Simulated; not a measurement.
# Lattice dynamics of TaS2 (R3m)

Task: relax TaS2 (R3m), then find its harmonic phonons.

Method: DFT PBEsol, scalar-relativistic, plane waves, PAW.

## (1) The starting structure

It takes space group R3m (No. 160, trigonal). Conventional cell: a = 3.338 Å, b = 3.338 Å, c = 18.985 Å, α = 90.00°, β = 90.00°, γ = 120.00°. Nearest to Ta lie 6 S at 2.47 Å. Nearest to S lie 3 Ta at 2.47 Å. Nearest to S lie 3 Ta at 2.47 Å. Farther neighbours and most contacts between anions are not listed.

## (2) Relaxation

Harmonic phonons are second derivatives at a point where the forces vanish, and they are wanted at zero stress, so atoms and cell are relaxed first.

Input file input.yaml:

```yaml
crystal:
  lattice:
    - [1.6688130158, 0.9634896439, 6.328413583]
    - [-1.6688130158, 0.9634896439, 6.328413583]
    - [0.0, -1.9269792878, 6.328413583]
  atoms:
    - { symbol: Ta, position: [0.83325101, 0.83325101, 0.83325101] }
    - { symbol: S, position: [0.41819492, 0.41819492, 0.41819492] }
    - { symbol: S, position: [0.58155407, 0.58155407, 0.58155407] }
kpoints:
  mp_grid: { grid: [18, 18, 18] }
hamiltonian:
  xc: pbesol
scf:
  occupations: { method: gaussian, width: 0.1 }
output:
  forces: true
  stress: true
  eigenvalues: true
relax:
  adjacent_minimum: "off"
  f_tol: 0.005
  max_steps: 80
  cell: { stress_tol: 0.05 }
```

The run is started by

```console
$ dft run input.yaml --threads 8 --pin off --max-ram 14336MiB --backend cpu --events-out ev --progress --plain --runs-dir out
```

Numbers of over 12 decimals in the logs are rounded to 6 here.

The program printed:

```text
basis.fft_grid_basis auto: the FFT boxes are laid along the combinations [[1, 0, -1], [0, 1, -1], [0, 0, 1]] of the cell's own vectors, 3.338, 3.338 and 6.615 Å long. The dense box has 24×24×45 points. Along the cell's own vectors, as sized, it would have 45×45×45, 3.52 times as many. Of the 6 symmetry operations that the crystal satisfies within crystal.symmetry.tolerance (time reversal apart; of a slab, those that  [...]
Engine: dft, aarch64-unknown-linux-gnu
Pseudopotentials: kind: paw
Pseudopotential: Ta, paw, valence charge 13, recommended cutoff 420 eV (normal), Ta.paw
Pseudopotential: S, paw, valence charge 6, recommended cutoff 420 eV (normal), S.paw
Functional definition: PBEsol
  exchange = pbesol_x
  correlation = pbesol_c
Crystal: 3 atoms, lattice volume = 61.052 Å³
Basis set: ecut = 420 eV, 1215 PW (Γ), FFT grids on a1−a3, a2−a3, a3, exchange–correlation on 48×48×90 points (8 copies of the dense FFT grid, shifted against one another)
Bands: 17, of which v1, the nominal top of the filled ones, is band 13 counted from 1 (12 counted from 0)
Symmetry: 6 space group operations
Space group: R3m (ITA 160), of the structure as read, at distance tolerance 3.9e-5 Å
k-points: 580 of 5832 (time reversal used)
Non-local potential: Ta, projectors of the file, l = 0: 3, l = 1: 2, l = 2: 2, l = 3: 1
Non-local potential: S, projectors of the file, l = 0: 2, l = 1: 2, l = 2: 2
PAW form: soft (Blöchl's): semilocal exchange-correlation on the pseudo side does not see the compensation charge
PAW frozen core: Ta, regenerated for the run's functional, and the local potential with it (the file was generated under x = pbe(κ = 0.804, μ = 0.219515), c = pbe(β = 0.066725))
PAW frozen core: S, regenerated for the run's functional, and the local potential with it (the file was generated under x = pbe(κ = 0.804, μ = 0.219515), c = pbe(β = 0.066725))
PAW one-centre angular grid: Ta, 590 points (default); XC on 64 Gauss nodes
PAW one-centre angular grid: S, 110 points (default); XC on 64 Gauss nodes
Initial density: superposition of atomic densities (neutral atoms: chi_scale 0, normalization atom), corrected by the library's trained network
Initial wavefunctions: pseudopotential atomic-orbital guess
Functional: x = pbesol(κ = 0.804, μ = 0.123457), c = pbesol(β = 0.046)
SCF iter   1: F=—  HF=-11579.629057 eV  |F-HF|=—  |Δ(HF+E_count)|=         —  Δρ=6.12e-3  dr2=4.09e-2  ethr=1.77e-3  ⟨swp⟩=5.5  Hψ=53843  notcnv=0
preconditioner: auto → LDOS  [metal: Δε(μ)=0.008 eV  Ē_g=8.646 eV  σ=0.100 eV  W_gap=0.04  n_scr=16 (ndim 8)  ℏωp=19.6 eV  f_vac=0.029  D(μ)=2.34/eV (n_scr^D=22)  β→1.0]
SCF iter   2: F=—  HF=-11579.625578 eV  |F-HF|=—  |Δ(HF+E_count)|=   3.48e-3  Δρ=2.01e-3  dr2=1.41e-3  ethr=1.64e-4  ⟨swp⟩=2.6  Hψ=19297  notcnv=0  defer=20
SCF iter   3: F=—  HF=-11579.625422 eV  |F-HF|=—  |Δ(HF+E_count)|=   1.56e-4  Δρ=6.40e-4  dr2=7.46e-4  ethr=5.64e-6  ⟨swp⟩=2.0  Hψ=14690  notcnv=0  defer=20
SCF iter   4: F=—  HF=-11579.625309 eV  |F-HF|=—  |Δ(HF+E_count)|=   1.13e-4  Δρ=2.49e-4  dr2=6.51e-5  ethr=2.98e-6  ⟨swp⟩=2.3  Hψ=12018  notcnv=0  defer=20
SCF iter   5: F=—  HF=-11579.625248 eV  |F-HF|=—  |Δ(HF+E_count)|=   6.14e-5  Δρ=6.14e-5  dr2=4.85e-6  ethr=2.60e-7  ⟨swp⟩=2.0  Hψ=14379  notcnv=0  defer=20
SCF iter   6: F=—  HF=-11579.625247 eV  |F-HF|=—  |Δ(HF+E_count)|=   6.67e-7  Δρ=1.41e-5  dr2=1.10e-7  ethr=1.94e-8  ⟨swp⟩=2.0  Hψ=13280  notcnv=0  defer=20
SCF iter   7: F=-11579.625247 eV  HF=-11579.625247 eV  |F-HF|=9.79e-10  |Δ(HF+E_count)|=   2.67e-8  Δρ=2.99e-6  dr2=3.26e-9  ethr=4.00e-10  ⟨swp⟩=6.4  Hψ=42372  notcnv=0
SCF 1 converged in 7 iterations: F = -11579.625247 eV  dr2 = 3.26e-9
  greatest PAW one-centre occupation: 1.000 electrons in one spin orbital (limit 2), on the Ta atom at site 0 (counted from 0), in its partial waves of l = 0
relax step   1: F+E_penalty+E_count = -11579.62524695 eV  Δ(F+E_penalty+E_count) = +0.000e0 eV  max|allowed force component| = 8.266e-2 eV/Å  Δτ_max = 0.0000 Å  P = -2.723 GPa  Ω = 61.052 Å³  (7 SCF iters, dr2 threshold 1.00e-7 eV, accepted)
Crystal: 3 atoms, lattice volume = 56.233 Å³
Basis set: ecut = 420 eV, 1107 PW (Γ), FFT grids on a1−a3, a2−a3, a3, exchange–correlation on 48×48×90 points (8 copies of the dense FFT grid, shifted against one another)
Initial density: handed on by an earlier stage of this run
Initial wavefunctions: those handed on with the density
iter 1 solved again at ethr=1.56e-3 eV; its pass at ethr=3.10e-3 eV (dr2=3.89e-1 eV) is discarded
SCF iter   1: F=—  HF=-11579.657282 eV  |F-HF|=—  |Δ(HF+E_count)|=         —  Δρ=1.14e-2  dr2=3.92e-1  ethr=1.56e-3  ⟨swp⟩=1.0  Hψ=60227  notcnv=0
preconditioner: auto → Kerker (q_TF=auto, 2.384 Å⁻¹)  [metal: Δε(μ)=0.003 eV  Ē_g=8.842 eV  σ=0.100 eV  W_gap=0.02  n_scr=16 (ndim 8)  ℏωp=20.4 eV  f_vac=0.008  D(μ)=2.28/eV (n_scr^D=22)]
SCF iter   2: F=—  HF=-11579.609200 eV  |F-HF|=—  |Δ(HF+E_count)|=   4.81e-2  Δρ=5.14e-3  dr2=8.63e-2  ethr=1.56e-3  ⟨swp⟩=1.2  Hψ=9965  notcnv=0
SCF iter   3: F=—  HF=-11579.592911 eV  |F-HF|=—  |Δ(HF+E_count)|=   1.63e-2  Δρ=2.16e-3  dr2=1.84e-2  ethr=3.45e-4  ⟨swp⟩=1.3  Hψ=10988  notcnv=0
SCF iter   4: F=—  HF=-11579.589232 eV  |F-HF|=—  |Δ(HF+E_count)|=   3.68e-3  Δρ=1.11e-3  dr2=1.39e-3  ethr=7.37e-5  ⟨swp⟩=2.1  Hψ=12633  notcnv=0
SCF iter   5: F=—  HF=-11579.589367 eV  |F-HF|=—  |Δ(HF+E_count)|=   1.35e-4  Δρ=2.85e-4  dr2=6.07e-5  ethr=5.56e-6  ⟨swp⟩=2.1  Hψ=14230  notcnv=0
SCF iter   6: F=—  HF=-11579.589433 eV  |F-HF|=—  |Δ(HF+E_count)|=   6.60e-5  Δρ=7.45e-5  dr2=5.77e-6  ethr=2.43e-7  ⟨swp⟩=2.0  Hψ=14434  notcnv=0
SCF iter   7: F=-11579.589438 eV  HF=-11579.589438 eV  |F-HF|=2.83e-7  |Δ(HF+E_count)|=   4.15e-6  Δρ=1.61e-5  dr2=2.35e-7  ethr=1.20e-9  ⟨swp⟩=5.0  Hψ=52465  notcnv=0
SCF 2 converged in 7 iterations: F = -11579.589438 eV  dr2 = 2.35e-7
relax step   2: F+E_penalty+E_count = -11579.58943785 eV  Δ(F+E_penalty+E_count) = +3.581e-2 eV  max|allowed force component| = 3.535e-1 eV/Å  Δτ_max = 0.0711 Å  P = +2.253 GPa  Ω = 56.233 Å³  energy of the carried Pulay correction = +6.905e-4 eV  (7 SCF iters, dr2 threshold 3.00e-7 eV, rejected (line search))
Crystal: 3 atoms, lattice volume = 58.719 Å³
Basis set: ecut = 420 eV, 1173 PW (Γ), FFT grids on a1−a3, a2−a3, a3, exchange–correlation on 48×48×90 points (8 copies of the dense FFT grid, shifted against one another)
iter 1 solved again at ethr=4.94e-4 eV; its pass at ethr=3.10e-3 eV (dr2=1.24e-1 eV) is discarded
SCF iter   1: F=—  HF=-11579.667136 eV  |F-HF|=—  |Δ(HF+E_count)|=         —  Δρ=6.32e-3  dr2=1.24e-1  ethr=4.94e-4  ⟨swp⟩=1.0  Hψ=62301  notcnv=0
preconditioner: auto → LDOS  [metal: Δε(μ)=0.002 eV  Ē_g=8.877 eV  σ=0.100 eV  W_gap=0.01  n_scr=16 (ndim 8)  ℏωp=20.0 eV  f_vac=0.020  D(μ)=2.27/eV (n_scr^D=22)  β→1.0]
SCF iter   2: F=—  HF=-11579.651527 eV  |F-HF|=—  |Δ(HF+E_count)|=   1.56e-2  Δρ=4.93e-3  dr2=2.53e-2  ethr=4.94e-4  ⟨swp⟩=2.2  Hψ=16313  notcnv=0
SCF iter   3: F=—  HF=-11579.645161 eV  |F-HF|=—  |Δ(HF+E_count)|=   6.37e-3  Δρ=1.32e-3  dr2=2.79e-3  ethr=1.01e-4  ⟨swp⟩=2.0  Hψ=13752  notcnv=0
SCF iter   4: F=—  HF=-11579.644686 eV  |F-HF|=—  |Δ(HF+E_count)|=   4.75e-4  Δρ=4.28e-4  dr2=3.12e-4  ethr=1.12e-5  ⟨swp⟩=2.0  Hψ=13198  notcnv=0
SCF iter   5: F=—  HF=-11579.644638 eV  |F-HF|=—  |Δ(HF+E_count)|=   4.81e-5  Δρ=8.66e-5  dr2=4.77e-6  ethr=1.25e-6  ⟨swp⟩=2.4  Hψ=13177  notcnv=0
SCF iter   6: F=—  HF=-11579.644630 eV  |F-HF|=—  |Δ(HF+E_count)|=   7.24e-6  Δρ=1.58e-5  dr2=8.08e-8  ethr=1.91e-8  ⟨swp⟩=2.4  Hψ=14567  notcnv=0
SCF iter   7: F=—  HF=-11579.644631 eV  |F-HF|=—  |Δ(HF+E_count)|=   2.60e-7  Δρ=2.59e-6  dr2=2.31e-9  ethr=3.23e-10  ⟨swp⟩=2.5  Hψ=16052  notcnv=0
SCF iter   8: F=—  HF=-11579.644631 eV  |F-HF|=—  |Δ(HF+E_count)|=  6.11e-10  Δρ=5.57e-7  dr2=1.66e-10  ethr=9.23e-12  ⟨swp⟩=2.5  Hψ=17020  notcnv=0
SCF iter   9: F=-11579.644631 eV  HF=-11579.644631 eV  |F-HF|=1.27e-11  |Δ(HF+E_count)|=  1.82e-11  Δρ=1.81e-7  dr2=2.40e-11  ethr=1.00e-12  ⟨swp⟩=7.2  Hψ=48774  notcnv=0
the search or the solves at the SCF's close seem to have found levels that the self-consistency loop had missed (the run counts 1). By its estimate they hold under 1e-12 electrons; where the run keeps them, the occupations were computed again with them
SCF 3 converged in 9 iterations: F = -11579.644631 eV  dr2 = 2.40e-11
relax step   3: F+E_penalty+E_count = -11579.64463067 eV  Δ(F+E_penalty+E_count) = -1.938e-2 eV  max|allowed force component| = 6.705e-2 eV/Å  Δτ_max = 0.0339 Å  P = -0.539 GPa  Ω = 58.719 Å³  energy of the carried Pulay correction = +3.274e-4 eV  (9 SCF iters, accepted)
[...]
relax step   4: F+E_penalty+E_count = -11579.64574986 eV  Δ(F+E_penalty+E_count) = -1.119e-3 eV  max|allowed force component| = 1.786e-2 eV/Å  Δτ_max = 0.0120 Å  P = -0.014 GPa  Ω = 58.066 Å³  energy of the carried Pulay correction = +4.212e-4 eV  (5 SCF iters, dr2 threshold 3.00e-7 eV, accepted)
[...]
relax step   5: F+E_penalty+E_count = -11579.64602518 eV  Δ(F+E_penalty+E_count) = -2.753e-4 eV  max|allowed force component| = 1.047e-2 eV/Å  Δτ_max = 0.0081 Å  P = +0.099 GPa  Ω = 57.741 Å³  energy of the carried Pulay correction = +4.683e-4 eV  (5 SCF iters, dr2 threshold 1.93e-7 eV, accepted)
[...]
relax step   6: F+E_penalty+E_count = -11579.64604042 eV  Δ(F+E_penalty+E_count) = -1.524e-5 eV  max|allowed force component| = 3.662e-3 eV/Å  Δτ_max = 0.0008 Å  P = -0.004 GPa  Ω = 57.761 Å³  energy of the carried Pulay correction = +4.654e-4 eV  (5 SCF iters, dr2 threshold 3.75e-8 eV, accepted)
Initial wavefunctions: pseudopotential atomic-orbital guess (no wavefunctions were taken with the density)
iter 1 solved again at ethr=3.10e-7 eV; its pass at ethr=3.10e-3 eV (dr2=7.76e-5 eV) is discarded
SCF iter   1: F=—  HF=-11579.645659 eV  |F-HF|=—  |Δ(HF+E_count)|=         —  Δρ=5.02e-5  dr2=1.61e-7  ethr=3.10e-7  ⟨swp⟩=3.0  Hψ=81313  notcnv=0
preconditioner: auto → LDOS  [metal: Δε(μ)=0.003 eV  Ē_g=8.843 eV  σ=0.100 eV  W_gap=0.01  n_scr=16 (ndim 8)  ℏωp=20.1 eV  f_vac=0.014  D(μ)=2.24/eV (n_scr^D=22)  β→1.0]
SCF iter   2: F=—  HF=-11579.645665 eV  |F-HF|=—  |Δ(HF+E_count)|=   6.27e-6  Δρ=3.89e-6  dr2=5.71e-9  ethr=6.45e-10  ⟨swp⟩=2.0  Hψ=17121  notcnv=0
SCF iter   3: F=—  HF=-11579.645665 eV  |F-HF|=—  |Δ(HF+E_count)|=   1.36e-9  Δρ=1.29e-6  dr2=1.50e-9  ethr=2.28e-11  ⟨swp⟩=2.0  Hψ=17146  notcnv=0
SCF iter   4: F=-11579.645665 eV  HF=-11579.645665 eV  |F-HF|=1.46e-11  |Δ(HF+E_count)|=  5.11e-10  Δρ=2.22e-7  dr2=2.53e-11  ethr=1.00e-12  ⟨swp⟩=6.0  Hψ=55621  notcnv=0
SCF 7 converged in 4 iterations: F = -11579.645665 eV  dr2 = 2.53e-11
relax step   7: F+E_penalty+E_count = -11579.64566518 eV  Δ(F+E_penalty+E_count) = +3.752e-4 eV  max|allowed force component| = 3.658e-3 eV/Å  Δτ_max = 0.0000 Å  P = -0.011 GPa  Ω = 57.761 Å³  stress off target by 1.90e-2 GPa  SCF on the basis re-selected at this cell (its energy is not comparable with the rows above)  (4 SCF iters)
basis re-selected at this cell: Δ(F+E_penalty+E_count) = +3.752e-4 eV, ΔP = -0.007 GPa vs the last step (what re-selecting the basis moved, of the pressure what is left beyond the Pulay correction that the steps carried, after the strain that the cell walked since its last selection, with what the two solves' SCF thresholds leave and, on support functions, any second-order correction that the steps lacked; it is no m [...]
SCF converged after 4 iterations
Free energy (F): -11579.645665 eV
Harris-Foulkes:  -11579.645665 eV  (|F-HF|=1.46e-11)
Internal energy: -11579.634447 eV  (E = F + TS)
E sigma→0 (E₀):  -11579.640056 eV
Entropy (-TS):   -0.011218 eV (-3.739 meV/atom)
Fermi energy:    9.530280 eV
--- Per-component energies (eV) ---
  E_band       = -191.333424
  E_kinetic    = 580.937366
  E_local      = -1471.282922  (includes V_loc(G=0)·N_el)
  E_nonlocal   = 74.371654
  E_hartree    = 564.852554
  E_xc         = -410.023959
  E_vxc        = -379.569515  (∫ρ·V_xc dr)
  E_paw        = -9441.035345  (= ΣΔE_a)
  E_vpaw       = -125.495098  (= ΣTr[D̂ρ^β])
  E_aug_tail   = 0.000147  (compensation charges beyond the density's cutoff)
  E_ewald      = -1477.791487
  E_core_change = 0.337545  (= ΣΔE_core)
  E_smearing   = -0.011218  (= −TS)
  E_closure    = -0.000000  (closes the sum)
  Σ components = -11579.645665   (vs F -11579.645665, Δ=0.00e0)
--- Forces (eV/Å), atoms counted from 1 ---
  atom   1  Ta     0.00000000     0.00000000    -0.00365845
  atom   2  S      0.00000000    -0.00000000     0.00281847
  atom   3  S     -0.00000000     0.00000000     0.00083996
  max |Σ_I F_I| component: 2.29e-8 eV/Å
--- Stress (GPa, compression-positive) ---
       -0.007429       0.000000      -0.000000
        0.000000      -0.007429       0.000000
       -0.000000       0.000000      -0.018993
  P = ⅓ Tr σ = -0.0113 GPa (-0.113 kbar)
--- Band table (eV; the first three rows and the last of 580) ---
  k-point 0: bands = [... 9 lower, 8.2755, 8.2755, 9.2157, 10.1254, 12.8390, 12.8390, 13.0867, 13.0867]
  k-point 1: bands = [... 9 lower, 8.1069, 8.1967, 9.2398, 10.1299, 12.8261, 12.9286, 12.9540, 13.0681]
  k-point 2: bands = [... 9 lower, 7.7146, 7.9877, 9.2163, 10.1026, 12.6181, 12.9156, 12.9662, 13.2236]
  k-point 579: bands = [... 9 lower, 7.1134, 8.3289, 8.3289, 11.1671, 12.8909, 12.8909, 12.9727, 12.9727]
--- Relaxed structure (6 steps of the walk, 5 accepted, 1 SCFs on fresh bases) ---
  F+E_penalty+E_count = -11579.64566518 eV   max|allowed force component| = 3.658e-3 eV/Å   (the final SCF, on the basis selected at the relaxed cell)
  cell:  # Å, volume = 57.7612 Å³
    - [1.646898, 0.950837, 6.147697]
    - [-1.646898, 0.950837, 6.147697]
    - [0, -1.901674, 6.147697]
  atoms:
    - { symbol: Ta, position: [0.833291, 0.833291, 0.833291] }
    - { symbol: S, position: [0.415309, 0.415309, 0.415309] }
    - { symbol: S, position: [0.584400, 0.584400, 0.584400] }
```

It took 60 s on 8 threads of Arm Neoverse V1, shared host; peak memory 1 GiB.

This run has no spin polarisation although its electron count is odd.

The steps of the relaxation:

| step | energy less that of the first step (eV) | largest force component (eV/Å) | pressure (GPa) | volume (Å³) |
| --- | --- | --- | --- | --- |
| 1 | 0.0000 | 0.0827 | -2.72 | 61.05 |
| 2 | 0.0358 | 0.3535 | 2.25 | 56.23 |
| 3 | -0.0194 | 0.0671 | -0.54 | 58.72 |
| 4 | -0.0205 | 0.0179 | -0.01 | 58.07 |
| 5 | -0.0208 | 0.0105 | 0.10 | 57.74 |
| 6 | -0.0208 | 0.0037 | 0.00 | 57.76 |
| 7* | -0.0204 | 0.0037 | -0.01 | 57.76 |

Relaxation steps marked * repeat the geometry before them on a plane-wave basis chosen anew for their cell, so energy and pressure can jump there. Relaxation step 2 was tried and not accepted.

The run keeps the 6 symmetry operations that it works with, so distortions that break them were not tested.

| conventional cell, symmetrised | before | after | change |
| --- | --- | --- | --- |
| a (Å) | 3.338 | 3.294 | -1.3 % |
| b (Å) | 3.338 | 3.294 | -1.3 % |
| c (Å) | 18.985 | 18.443 | -2.9 % |
| volume (Å³/atom) | 20.35 | 19.25 | -5.4 % |

The atoms that moved most (Å, as changes of fractional coordinates times the final cell):

| atom | dx | dy | dz | length |
| --- | --- | --- | --- | --- |
| S2 | 0.000 | 0.000 | -0.053 | 0.053 |
| S3 | 0.000 | 0.000 | 0.052 | 0.052 |

Final coordinates:

```xyz
3
Lattice="1.6469 0.9508 6.1477 -1.6469 0.9508 6.1477 0.0000 -1.9017 6.1477" Properties=species:S:1:pos:R:3 pbc="T T T"
Ta    0.0000    0.0000   15.3685
S     0.0000    0.0000    7.6596
S     0.0000    0.0000   10.7781
```

Numbers from this step:

```
pressure          : -0.01128 GPa
volume per atom   : 19.25 Å³
gap on the k-mesh : 0 eV
```

In this step the volume went from 20.35 to 19.25 Å³/atom.

[end of part 1 of 2]

[Logs are printed without paths, hosts, clocks, repeated set-up lines and the standing remarks that a program may print on its own settings, such as how far it seeks lower states.]

[Hosts, paths, dates, database ids (printed as entryN), source tags and the programs' standing remarks are cut or masked in the printed files.]
